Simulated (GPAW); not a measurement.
Consider BP (P6_3mc).

```xyz
4
Lattice="3.1883 0.0000 0.0000 -1.5942 2.7612 0.0000 0.0000 0.0000 5.2901" Properties=species:S:1:pos:R:3 pbc="T T T"
P     0.0000    1.8408    1.9816
P     1.5942    0.9204    4.6267
B     0.0000    1.8408    0.0022
B     1.5942    0.9204    2.6472
```

Absorber: atom 3, with 3 P at 1.96 Å and 1 P at 1.98 Å (tetrahedral, site symmetry 3m). Method: GPAW, LDA, full core hole (charged cell), 12-atom cell with 5.5 Å between holes, 5×5×5 k points, dipole transitions, Gaussian full width 0.9 eV up to 4 eV, rising linearly to 3.5 eV at 25 eV.

Q: Predict the near-edge structure at the B K edge.

Main maxima up to 24 eV above the zero (height): 1.6 eV (1.73), 7.3 eV (1.39) and 15.3 eV (0.68). A K edge sees empty p states on the absorber. The total-energy difference plus the lowest empty eigenvalue puts the zero at 191.94 eV. One term is added: -5.56 eV, since the hole is spin-paired here and a spin-polarised one costs that much less in the free atom (computed apart). The photon energy is then 186.38 eV. The functional and the charged cell's background leave an error in such absolute values: in the free atom LDA prices this hole 2.2 eV below PBE (computed apart), and PBE is itself good to a few eV.

The B K spectrum (energy from the lowest empty level; intensity scaled to a mean of 1 over the first 20 eV; polarised curves are means over the symmetry-equivalent atoms):

```tsv
E (eV)	isotropic	ε ⊥ c	ε ∥ c
-2.0	0.00	0.00	0.00
-1.5	0.00	0.00	0.00
-1.0	0.00	0.00	0.00
-0.5	0.02	0.02	0.03
0.0	0.21	0.22	0.20
0.5	0.78	0.86	0.62
1.0	1.44	1.51	1.29
1.5	1.72	1.66	1.84
2.0	1.69	1.38	2.29
2.5	1.58	1.23	2.29
3.0	1.58	1.46	1.81
3.5	1.57	1.71	1.31
4.0	1.36	1.60	0.89
4.5	1.18	1.32	0.89
5.0	1.13	1.21	0.97
5.5	1.04	1.07	0.97
6.0	1.10	1.07	1.17
6.5	1.27	1.19	1.43
7.0	1.38	1.34	1.45
7.5	1.39	1.41	1.34
8.0	1.34	1.38	1.25
8.5	1.31	1.34	1.25
9.0	1.28	1.26	1.31
9.5	1.16	1.13	1.23
10.0	1.01	1.02	1.00
10.5	0.91	0.95	0.81
11.0	0.87	0.92	0.76
11.5	0.86	0.89	0.79
12.0	0.82	0.82	0.81
12.5	0.74	0.70	0.83
13.0	0.67	0.59	0.83
13.5	0.63	0.53	0.83
14.0	0.63	0.54	0.80
14.5	0.66	0.61	0.75
15.0	0.68	0.68	0.68
15.5	0.68	0.72	0.61
16.0	0.67	0.73	0.55
16.5	0.66	0.72	0.54
17.0	0.64	0.69	0.55
17.5	0.62	0.65	0.56
18.0	0.60	0.62	0.58
18.5	0.60	0.60	0.58
19.0	0.60	0.61	0.59
19.5	0.61	0.62	0.58
20.0	0.61	0.63	0.58
20.5	0.60	0.62	0.57
21.0	0.59	0.61	0.55
21.5	0.55	0.57	0.52
22.0	0.51	0.52	0.50
22.5	0.47	0.47	0.48
23.0	0.44	0.43	0.48
23.5	0.42	0.39	0.49
24.0	0.42	0.38	0.51
24.5	0.43	0.38	0.54
25.0	0.45	0.40	0.56
25.5	0.48	0.43	0.57
26.0	0.51	0.47	0.57
```

The holes are only 5.5 Å apart, so the shape is probably not converged with cell size; no larger cell was run here. The mesh is coarse (0.27 Å⁻¹ between points), so small maxima may be mesh ripples. The structure is a computed Materials Project entry and may be a hypothetical form.

Measured cost of the runs behind these results (GPAW, LDA, BP, cutoff 430 eV), all on 4 MPI ranks of AMD EPYC 9R14 (Zen 4), shared host:

| run | atoms | k-mesh | spectrum's k-mesh | empty bands | core hole | wall time |
| --- | --- | --- | --- | --- | --- | --- |
| SCF | 4 | 9×9×5 | – | – | – | 4.9 s |
| core-level spectrum | 12 | 4×4×4 | 5×5×5 | 86 | FCH | 62 s |

[Banner, clock and machine lines of the logs are left out without a mark of their own.]

[Logs are printed without paths, hosts, clocks, repeated set-up lines and the standing remarks that a program may print on its own settings, such as how far it seeks lower states.]

[Hosts, paths, dates, database ids (printed as entryN), source tags and the programs' standing remarks are cut or masked in the printed files.]

[Lists of maxima count a maximum above −3 eV only where it reaches 4 % of the highest in the window and stands out from its surroundings by 2 % of it (1.5 % where it reaches 55 %); shoulders and weaker maxima are passed over, and of the rest the first, up to two pre-edge ones and the few strongest are named.]
